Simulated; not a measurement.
# Polarisability and absorbance of two-dimensional Sr2CaN2

Aim: how much light one layer of Sr2CaN2 absorbs, and at which energies.

Calculated with an electronic-structure code; DFT, PBE, plane-wave PAW, default files, scalar-relativistic, independent-particle optical response without local fields.

### Step 1. The structure

The cell holds 5 atoms: 2 Sr, 1 Ca and 2 N. Its edges and angles: a = 3.802 Å, b = 6.586 Å, c = 34.565 Å, α = 90.0°, β = 90.0°, γ = 150.0°. It derives from Sr2CaN2. One layer cut from layered Sr2CaN2. Vacuum lies along c. The height across the vacuum is the one that the program set for its solve, not the one typed.

Coordinates:

```cif
data_structure
_symmetry_space_group_name_H-M 'P 1'
_symmetry_Int_Tables_number 1
_cell_length_a 3.8022
_cell_length_b 6.5856
_cell_length_c 34.5645
_cell_angle_alpha 90.000
_cell_angle_beta 90.000
_cell_angle_gamma 150.000
_cell_volume 432.74
loop_
_atom_site_label
_atom_site_type_symbol
_atom_site_fract_x
_atom_site_fract_y
_atom_site_fract_z
_atom_site_occupancy
Sr1 Sr 0.00000 0.00000 0.38717 1
Sr2 Sr 0.00000 0.33333 0.23145 1
Ca3 Ca 0.00000 0.66667 0.30931 1
N4 N 0.00000 0.00000 0.26446 1
N5 N 0.00000 0.33333 0.35416 1
```

### Step 2. Relaxation

Spectra hang on bond lengths, so the cell is first brought to its minimum.

This step: DFT, PBE, plane-wave PAW, default files, scalar-relativistic, relaxation.

input.yaml reads:

```yaml
crystal:
  lattice:
    - [3.80217927, 0.0, 0.0]
    - [-5.7032689, 3.29278384, 0.0]
    - [0.0, 0.0, 21.38226034]
  atoms:
    - { symbol: Sr, position: [0.0, 0.0, 0.62585808] }
    - { symbol: Sr, position: [0.0, 0.33333333, 0.37414192] }
    - { symbol: Ca, position: [0.0, 0.66666667, 0.5] }
    - { symbol: "N", position: [0.0, 0.0, 0.42750139] }
    - { symbol: "N", position: [0.0, 0.33333333, 0.57249861] }
  periodic: [true, true, false]
kpoints:
  mp_grid: { grid: [14, 14, 1] }
scf:
  occupations: { method: fermi_dirac, width: 0.05 }
hamiltonian:
  xc: pbe
  pseudopotentials: { kind: paw }
output:
  forces: true
  stress: true
relax:
  f_tol: 0.02
  max_steps: 50
  cell: {}
```

On the command line:

```console
> dft run input.yaml --threads 4 --pin off --max-ram 8192MiB --backend cpu --events-out ev --progress --plain --runs-dir out
```

Numbers of over 12 decimals in the logs are rounded to 6 here.

Log:

```text
Warning: crystal.periodic: the lattice vector that does not repeat stood 0.000° off the slab's normal, 21.382 Å along it as the deck builds it. The run solves the slab on a vector along the normal, 34.565 Å long, with every atom where it was (on the deck's vector they left 16.00 Å outside them, and the widest stretch free of ions among them is 1.55 Å). A fractional position that the run reports is one of the run's ce [...]
crystal.periodic: the lattice vector that does not repeat stood 0.000° off the slab's normal, 21.382 Å along it as the deck builds it. The run solves the slab on a vector along the normal, 34.565 Å long, with every atom where it was (on the deck's vector they left 16.00 Å outside them, and the widest stretch free of ions among them is 1.55 Å). A fractional position that the run reports is one of the run's cell, which [...]
Engine: dft, x86_64-unknown-linux-gnu
Pseudopotentials: kind: paw
Pseudopotential: Sr, paw, valence charge 10, recommended cutoff 420 eV (normal), Sr.paw
Pseudopotential: Ca, paw, valence charge 10, recommended cutoff 420 eV (normal), Ca.paw
Pseudopotential: N, paw, valence charge 5, recommended cutoff 420 eV (normal), N.paw
Functional definition: PBE
  parameter kappa = 0.804
  parameter beta = 0.066725
  exchange = pbe_x(kappa = kappa, mu = beta*pi^2/3)
  correlation = pbe_c(beta = beta)
Crystal: 5 atoms, lattice volume = 432.739 Å³
Basis set: ecut = 420 eV, 8431 PW (Γ), exchange–correlation on 54×90×480 points (8 copies of the dense FFT grid, shifted against one another)
Bands: 25, of which v1, the nominal top of the filled ones, is band 20 counted from 1 (19 counted from 0)
Symmetry: 12 space group operations
Space group: P-3m1 (ITA 164), of the structure as read, at distance tolerance 7.6e-5 Å
k-points: 24 of 196
Non-local potential: Sr, projectors of the file, l = 0: 3, l = 1: 2, l = 2: 2
Non-local potential: Ca, projectors of the file, l = 0: 3, l = 1: 2, l = 2: 2
Non-local potential: N, projectors of the file, l = 0: 2, l = 1: 2, l = 2: 1
PAW form: soft (Blöchl's): semilocal exchange-correlation on the pseudo side does not see the compensation charge
PAW one-centre angular grid: Sr, 110 points (default); XC on 64 Gauss nodes
PAW one-centre angular grid: Ca, 110 points (default); XC on 64 Gauss nodes
PAW one-centre angular grid: N, 110 points (default); XC on 64 Gauss nodes
Initial density: superposition of atomic densities (neutral atoms: chi_scale 0, normalization atom), corrected by the library's trained network
Initial wavefunctions: pseudopotential atomic-orbital guess
Functional: x = pbe(κ = 0.804, μ = 0.219515), c = pbe(β = 0.066725)
SCF iter   1: F=—  HF=-9675.696441 eV  |F-HF|=—  |Δ(HF+E_count)|=         —  Δρ=2.88e-3  dr2=4.41e-1  ethr=1.77e-3  ⟨swp⟩=16.2  Hψ=5532  notcnv=0
preconditioner: auto → LDOS  [insulator: Δε(μ)=0.227 eV  Ē_g=11.302 eV  σ=0.050 eV  W_gap=0.81  n_scr=20 (ndim 8)  ℏωp=9.4 eV  f_vac=0.688  D(μ)=0.48/eV (n_scr^D=4)  ε∞_Penn≈1.7  β→1.0]
SCF iter   2: F=—  HF=-9676.098082 eV  |F-HF|=—  |Δ(HF+E_count)|=   4.02e-1  Δρ=1.48e-2  dr2=8.64e0  ethr=1.10e-3  ⟨swp⟩=4.2  Hψ=1384  notcnv=0  defer=13  recentre
SCF iter   3: F=—  HF=-9675.668815 eV  |F-HF|=—  |Δ(HF+E_count)|=   4.29e-1  Δρ=1.08e-3  dr2=8.73e-2  ethr=1.10e-3  ⟨swp⟩=4.3  Hψ=1894  notcnv=0  defer=5
SCF iter   4: F=—  HF=-9675.660686 eV  |F-HF|=—  |Δ(HF+E_count)|=   8.13e-3  Δρ=7.04e-4  dr2=3.67e-2  ethr=2.18e-4  ⟨swp⟩=2.6  Hψ=901  notcnv=0  defer=5
SCF iter   5: F=—  HF=-9675.658780 eV  |F-HF|=—  |Δ(HF+E_count)|=   1.91e-3  Δρ=5.57e-4  dr2=8.88e-3  ethr=9.17e-5  ⟨swp⟩=3.3  Hψ=939  notcnv=0  defer=6
SCF iter   6: F=—  HF=-9675.658238 eV  |F-HF|=—  |Δ(HF+E_count)|=   5.42e-4  Δρ=2.27e-4  dr2=1.16e-3  ethr=2.22e-5  ⟨swp⟩=1.8  Hψ=773  notcnv=0  defer=6
SCF iter   7: F=—  HF=-9675.658078 eV  |F-HF|=—  |Δ(HF+E_count)|=   1.60e-4  Δρ=5.06e-5  dr2=2.50e-5  ethr=2.90e-6  ⟨swp⟩=1.8  Hψ=825  notcnv=0  defer=6
SCF iter   8: F=—  HF=-9675.658025 eV  |F-HF|=—  |Δ(HF+E_count)|=   5.31e-5  Δρ=3.92e-5  dr2=3.56e-5  ethr=6.25e-8  ⟨swp⟩=2.8  Hψ=1181  notcnv=0  defer=6
SCF iter   9: F=—  HF=-9675.658023 eV  |F-HF|=—  |Δ(HF+E_count)|=   1.92e-6  Δρ=1.18e-5  dr2=7.49e-6  ethr=6.25e-8  ⟨swp⟩=1.6  Hψ=648  notcnv=0  defer=6
SCF iter  10: F=-9675.658022 eV  HF=-9675.658022 eV  |F-HF|=4.14e-8  |Δ(HF+E_count)|=   6.58e-7  Δρ=1.96e-6  dr2=9.39e-8  ethr=2.50e-10  ⟨swp⟩=5.9  Hψ=3226  notcnv=0
SCF 1 converged in 10 iterations: F = -9675.658022 eV  dr2 = 9.39e-8
  greatest PAW one-centre occupation: 0.995 electrons in one spin orbital (limit 2), on the Ca atom at site 2 (counted from 0), in its partial waves of l = 0
relax step   1: F+E_penalty+E_count = -9675.65802222 eV  Δ(F+E_penalty+E_count) = +0.000e0 eV  max|allowed force component| = 1.760e-1 eV/Å  Δτ_max = 0.0000 Å  P = -0.551 N/m  Ω = 432.739 Å³  fix = [c, alpha, beta]  reactions: c -0.000 N/m  (10 SCF iters, dr2 threshold 1.00e-7 eV, accepted)
Crystal: 5 atoms, lattice volume = 433.610 Å³
Basis set: ecut = 420 eV, 8491 PW (Γ), exchange–correlation on 54×90×480 points (8 copies of the dense FFT grid, shifted against one another)
Initial density: handed on by an earlier stage of this run
Initial wavefunctions: those handed on with the density
iter 1 solved again at ethr=1.21e-3 eV; its pass at ethr=3.10e-3 eV (dr2=4.82e-1 eV) is discarded
SCF iter   1: F=—  HF=-9675.686236 eV  |F-HF|=—  |Δ(HF+E_count)|=         —  Δρ=5.26e-3  dr2=4.49e-1  ethr=1.21e-3  ⟨swp⟩=1.2  Hψ=4019  notcnv=0
preconditioner: auto → LDOS  [insulator: Δε(μ)=0.184 eV  Ē_g=11.235 eV  σ=0.050 eV  W_gap=0.73  n_scr=20 (ndim 8)  ℏωp=9.4 eV  f_vac=0.717  D(μ)=0.54/eV (n_scr^D=4)  ε∞_Penn≈1.7  β→1.0]
SCF iter   2: F=—  HF=-9675.988347 eV  |F-HF|=—  |Δ(HF+E_count)|=   3.02e-1  Δρ=1.53e-2  dr2=6.18e0  ethr=1.12e-3  ⟨swp⟩=4.5  Hψ=1511  notcnv=0  defer=1  recentre
SCF iter   3: F=—  HF=-9675.649127 eV  |F-HF|=—  |Δ(HF+E_count)|=   3.39e-1  Δρ=2.40e-3  dr2=9.22e-2  ethr=1.12e-3  ⟨swp⟩=4.0  Hψ=1346  notcnv=0  defer=2
SCF iter   4: F=—  HF=-9675.640732 eV  |F-HF|=—  |Δ(HF+E_count)|=   8.40e-3  Δρ=3.85e-4  dr2=9.45e-4  ethr=2.30e-4  ⟨swp⟩=2.6  Hψ=979  notcnv=0  defer=10
SCF iter   5: F=—  HF=-9675.640354 eV  |F-HF|=—  |Δ(HF+E_count)|=   3.78e-4  Δρ=1.29e-4  dr2=2.47e-4  ethr=2.36e-6  ⟨swp⟩=2.8  Hψ=1168  notcnv=0  defer=10
SCF iter   6: F=—  HF=-9675.640276 eV  |F-HF|=—  |Δ(HF+E_count)|=   7.75e-5  Δρ=8.58e-5  dr2=1.63e-4  ethr=6.18e-7  ⟨swp⟩=2.3  Hψ=1013  notcnv=0  defer=10
SCF iter   7: F=—  HF=-9675.640270 eV  |F-HF|=—  |Δ(HF+E_count)|=   6.40e-6  Δρ=2.69e-5  dr2=5.53e-5  ethr=4.06e-7  ⟨swp⟩=1.2  Hψ=598  notcnv=0  defer=10
SCF iter   8: F=—  HF=-9675.640266 eV  |F-HF|=—  |Δ(HF+E_count)|=   4.51e-6  Δρ=1.54e-5  dr2=8.57e-6  ethr=1.38e-7  ⟨swp⟩=1.9  Hψ=750  notcnv=0  defer=10
SCF iter   9: F=—  HF=-9675.640264 eV  |F-HF|=—  |Δ(HF+E_count)|=   1.31e-6  Δρ=5.94e-6  dr2=5.11e-7  ethr=1.25e-9  ⟨swp⟩=5.4  Hψ=3179  notcnv=0
SCF iter  10: F=-9675.640264 eV  HF=-9675.640264 eV  |F-HF|=1.20e-9  |Δ(HF+E_count)|=   9.96e-8  Δρ=1.18e-6  dr2=9.60e-9  ethr=1.25e-9  ⟨swp⟩=4.5  Hψ=2020  notcnv=0
SCF 2 converged in 10 iterations: F = -9675.640264 eV  dr2 = 9.60e-9
relax step   2: F+E_penalty+E_count = -9675.64026413 eV  Δ(F+E_penalty+E_count) = +1.776e-2 eV  max|allowed force component| = 3.606e-1 eV/Å  Δτ_max = 0.1001 Å  P = +1.004 N/m  Ω = 433.610 Å³  energy of the carried Pulay correction = -2.310e-4 eV  fix = [c, alpha, beta]  (10 SCF iters, dr2 threshold 5.00e-7 eV, rejected (line search))
Crystal: 5 atoms, lattice volume = 432.298 Å³
iter 1 solved again at ethr=9.46e-4 eV; its pass at ethr=3.10e-3 eV (dr2=3.78e-1 eV) is discarded
SCF iter   1: F=—  HF=-9675.695429 eV  |F-HF|=—  |Δ(HF+E_count)|=         —  Δρ=4.41e-3  dr2=4.07e-1  ethr=9.46e-4  ⟨swp⟩=1.3  Hψ=3839  notcnv=0
eigensolver tolerance schedule calibrated: the retry pair's looser diagonalisation under-reported the residual by θ = 0.07 (0.14/decade); ethr = c·dr2/N_el runs at the constant in force after the calibration composes with the one it found (an armed cap, an earlier calibration), c = 5.4e-2
preconditioner: auto → LDOS  [metal: Δε(μ)=0.082 eV  Ē_g=10.925 eV  σ=0.050 eV  W_gap=0.36  n_scr=20 (ndim 8)  ℏωp=9.5 eV  f_vac=0.700  D(μ)=3.41/eV (n_scr^D=12)  β→1.0]
SCF iter   2: F=—  HF=-9675.668812 eV  |F-HF|=—  |Δ(HF+E_count)|=   2.66e-2  Δρ=1.93e-3  dr2=7.37e-2  ethr=5.51e-4  ⟨swp⟩=4.6  Hψ=1336  notcnv=0
SCF iter   3: F=—  HF=-9675.663271 eV  |F-HF|=—  |Δ(HF+E_count)|=   5.54e-3  Δρ=4.16e-4  dr2=8.08e-4  ethr=9.99e-5  ⟨swp⟩=2.6  Hψ=1105  notcnv=0
SCF iter   4: F=—  HF=-9675.663190 eV  |F-HF|=—  |Δ(HF+E_count)|=   8.08e-5  Δρ=1.07e-4  dr2=1.86e-4  ethr=1.09e-6  ⟨swp⟩=3.0  Hψ=1314  notcnv=0
SCF iter   5: F=—  HF=-9675.663224 eV  |F-HF|=—  |Δ(HF+E_count)|=   3.48e-5  Δρ=5.28e-5  dr2=1.26e-5  ethr=2.52e-7  ⟨swp⟩=2.3  Hψ=993  notcnv=0
SCF iter   6: F=—  HF=-9675.663250 eV  |F-HF|=—  |Δ(HF+E_count)|=   2.56e-5  Δρ=4.05e-6  dr2=5.90e-8  ethr=1.70e-8  ⟨swp⟩=3.4  Hψ=1103  notcnv=0
SCF iter   7: F=—  HF=-9675.663168 eV  |F-HF|=—  |Δ(HF+E_count)|=   8.24e-5  Δρ=1.33e-6  dr2=1.04e-8  ethr=7.99e-11  ⟨swp⟩=3.1  Hψ=1451  notcnv=0
SCF iter   8: F=—  HF=-9675.663168 eV  |F-HF|=—  |Δ(HF+E_count)|=   3.99e-8  Δρ=3.99e-7  dr2=4.88e-9  ethr=1.41e-11  ⟨swp⟩=2.2  Hψ=1115  notcnv=0
SCF iter   9: F=—  HF=-9675.663168 eV  |F-HF|=—  |Δ(HF+E_count)|=  4.89e-10  Δρ=1.42e-7  dr2=1.11e-9  ethr=6.61e-12  ⟨swp⟩=2.6  Hψ=1021  notcnv=0
SCF iter  10: F=-9675.663168 eV  HF=-9675.663168 eV  |F-HF|=3.27e-11  |Δ(HF+E_count)|=   1.07e-9  Δρ=3.56e-8  dr2=1.56e-11  ethr=1.00e-12  ⟨swp⟩=8.4  Hψ=4082  notcnv=0
SCF 3 converged in 10 iterations: F = -9675.663168 eV  dr2 = 1.56e-11
relax step   3: F+E_penalty+E_count = -9675.66316765 eV  Δ(F+E_penalty+E_count) = -5.145e-3 eV  max|allowed force component| = 1.968e-3 eV/Å  Δτ_max = 0.0228 Å  P = -0.032 N/m  Ω = 432.298 Å³  energy of the carried Pulay correction = +1.173e-4 eV  fix = [c, alpha, beta]  reactions: c -0.000 N/m  (10 SCF iters, accepted)
Initial wavefunctions: pseudopotential atomic-orbital guess (no wavefunctions were taken with the density)
iter 1 solved again at ethr=2.94e-6 eV; its pass at ethr=3.10e-3 eV (dr2=1.18e-3 eV) is discarded
SCF iter   1: F=—  HF=-9675.663095 eV  |F-HF|=—  |Δ(HF+E_count)|=         —  Δρ=4.46e-6  dr2=4.47e-8  ethr=2.94e-6  ⟨swp⟩=4.1  Hψ=7253  notcnv=0
eigensolver tolerance schedule: the retry pair's looser diagonalisation over-reported the residual by 26325.72 of it (diagonalisation noise at an unbounded share of the residual, at the tolerance the schedule requests for it); recorded, not acted on — ethr = c·dr2/N_el stays at c = 1.0e-1
preconditioner: auto → LDOS  [insulator: Δε(μ)=0.173 eV  Ē_g=11.043 eV  σ=0.050 eV  W_gap=0.67  n_scr=20 (ndim 8)  ℏωp=9.5 eV  f_vac=0.704  D(μ)=1.70/eV (n_scr^D=8)  ε∞_Penn≈1.7  β→1.0]
SCF iter   2: F=—  HF=-9675.663035 eV  |F-HF|=—  |Δ(HF+E_count)|=   6.01e-5  Δρ=5.35e-6  dr2=9.11e-8  ethr=1.12e-10  ⟨swp⟩=5.7  Hψ=2427  notcnv=0
SCF iter   3: F=—  HF=-9675.663035 eV  |F-HF|=—  |Δ(HF+E_count)|=   2.19e-8  Δρ=2.31e-6  dr2=1.30e-8  ethr=1.12e-10  ⟨swp⟩=2.2  Hψ=1056  notcnv=0
SCF iter   4: F=—  HF=-9675.663035 eV  |F-HF|=—  |Δ(HF+E_count)|=   3.83e-9  Δρ=1.13e-6  dr2=3.76e-9  ethr=3.26e-11  ⟨swp⟩=2.4  Hψ=1023  notcnv=0
SCF iter   5: F=—  HF=-9675.663035 eV  |F-HF|=—  |Δ(HF+E_count)|=   1.30e-9  Δρ=1.50e-7  dr2=1.26e-10  ethr=9.39e-12  ⟨swp⟩=2.0  Hψ=1074  notcnv=0
SCF iter   6: F=-9675.663035 eV  HF=-9675.663035 eV  |F-HF|=8.91e-11  |Δ(HF+E_count)|=  4.73e-11  Δρ=4.05e-8  dr2=1.86e-11  ethr=1.00e-12  ⟨swp⟩=8.1  Hψ=4408  notcnv=0
SCF 4 converged in 6 iterations: F = -9675.663035 eV  dr2 = 1.86e-11
relax step   4: F+E_penalty+E_count = -9675.66303492 eV  Δ(F+E_penalty+E_count) = +1.327e-4 eV  max|allowed force component| = 1.978e-3 eV/Å  Δτ_max = 0.0000 Å  P = -0.034 N/m  Ω = 432.298 Å³  fix = [c, alpha, beta]  reactions: c -0.000 N/m  stress off target by 3.43e-2 N/m on what of the cell is left free  SCF on the basis re-selected at this cell (its energy is not comparable with the rows above)  (6 SCF iters)
basis re-selected at this cell: Δ(F+E_penalty+E_count) = +1.327e-4 eV, ΔP = -0.002 N/m vs the last step (what re-selecting the basis moved, of the pressure what is left beyond the Pulay correction that the steps carried, after the strain that the cell walked since its last selection, with what the two solves' SCF thresholds leave and, on support functions, any second-order correction that the steps lacked; it is no m [...]
SCF converged after 6 iterations
Free energy (F): -9675.663035 eV
Harris-Foulkes:  -9675.663035 eV  (|F-HF|=8.91e-11)
Internal energy: -9675.644275 eV  (E = F + TS)
E sigma→0 (E₀):  -9675.653655 eV
Entropy (-TS):   -0.018760 eV (-3.752 meV/atom)
Fermi energy:    -2.144790 eV
--- Per-component energies (eV) ---
  E_band       = -663.421794
  E_kinetic    = 1027.212146
  E_local      = -74427.509777  (includes V_loc(G=0)·N_el)
  E_nonlocal   = 558.911148
  E_hartree    = 36504.589929
  E_xc         = -605.250831
  E_vxc        = -649.613687  (∫ρ·V_xc dr)
  E_paw        = -6500.434746  (= ΣΔE_a)
  E_vpaw       = -181.600676  (= ΣTr[D̂ρ^β])
  E_aug_tail   = 0.000172  (compensation charges beyond the density's cutoff)
  E_ewald      = 33766.837683
  E_smearing   = -0.018760  (= −TS)
  E_closure    = -0.000000  (closes the sum)
  Σ components = -9675.663035   (vs F -9675.663035, Δ=0.00e0)
--- Forces (eV/Å), atoms counted from 1 ---
  atom   1  Sr     0.00000000     0.00000000    -0.00197808
  atom   2  Sr     0.00000000     0.00000000     0.00197808
  atom   3  Ca    -0.00000000    -0.00000000     0.00000000
  atom   4  N      0.00000000    -0.00000000    -0.00159737
  atom   5  N     -0.00000000     0.00000000     0.00159737
  max |Σ_I F_I| component: 7.40e-17 eV/Å
--- 2D stress c σ (N/m, compression-positive) ---
       -0.034347       0.000000      -0.000000
        0.000000      -0.034347       0.000000
       -0.000000       0.000000      -0.000000
  P = ½ c Tr σ = -0.0343 N/m
--- Relaxed structure (3 steps of the walk, 2 accepted, 1 SCFs on fresh bases) ---
  F+E_penalty+E_count = -9675.66303492 eV   max|allowed force component| = 1.978e-3 eV/Å   (the final SCF, on the basis selected at the relaxed cell)
  cell:  # Å, volume = 432.2975 Å³
    - [3.800238, -2.8852774001102427e-9, 0]
    - [-5.700357, 3.291103, 0]
    - [0, 0, 34.564521]
  atoms:
    - { symbol: Sr, position: [-4.446907985718391e-19, -2.279688021117516e-17, 0.386507] }
    - { symbol: Sr, position: [0, 0.333333, 0.232112] }
    - { symbol: Ca, position: [2.220446049250313e-16, 0.666667, 0.309309] }
    - { symbol: N, position: [0, -2.2620636231771345e-17, 0.264323] }
    - { symbol: N, position: [0, 0.333333, 0.354295] }
```

It took 16 s on 4 threads of Intel Xeon Platinum 8488C (Sapphire Rapids), shared host; peak memory 0.97 GiB.

With the open boundary the program solves in a cell lengthened to 34.6 Å along the normal; volumes below are of that cell.

Step by step:

```
step  energy less that of the first step (eV)  largest force component (eV/Å)  volume (Å³)
   1                                   0.0000                          0.1760       432.74
   2                                   0.0178                          0.3606       433.61
   3                                  -0.0051                          0.0020       432.30
  4*                                  -0.0050                          0.0020       432.30
```

Relaxation steps marked * repeat the geometry before them on a plane-wave basis chosen anew for their cell, so energy and pressure can jump there. Relaxation step 2 was tried and not accepted.

Forces are held to the 12 operations that the run works with; a distortion that breaks them can't arise in this run.

```
cell as run  before  after  change
      a (Å)   3.802  3.800  -0.1 %
      b (Å)   6.586  6.582  -0.1 %
```

The atoms that moved most (Å, along periodic axes as changes of fractional coordinates times the final cell, across vacuum about the mean position):

```
atom     dx     dy      dz  length
 Sr2  0.000  0.000   0.023   0.023
 Sr1  0.000  0.000  -0.023   0.023
```

Final coordinates:

```xyz
5
Lattice="3.8002 0.0000 0.0000 -5.7004 3.2911 0.0000 0.0000 0.0000 34.5645" Properties=species:S:1:pos:R:3
Sr    0.0000    0.0000   13.3594
Sr   -1.9001    1.0970    8.0228
Ca   -3.8002    2.1941   10.6911
N     0.0000    0.0000    9.1362
N    -1.9001    1.0970   12.2461
```

The relaxation ends with a largest force component of 0.0020 eV/Å.

(Part 1 of 2 ends here.)

[Logs are printed without paths, hosts, clocks, repeated set-up lines and the standing remarks that a program may print on its own settings, such as how far it seeks lower states.]

[Hosts, paths, dates, database ids (printed as entryN), source tags and the programs' standing remarks are cut or masked in the printed files.]
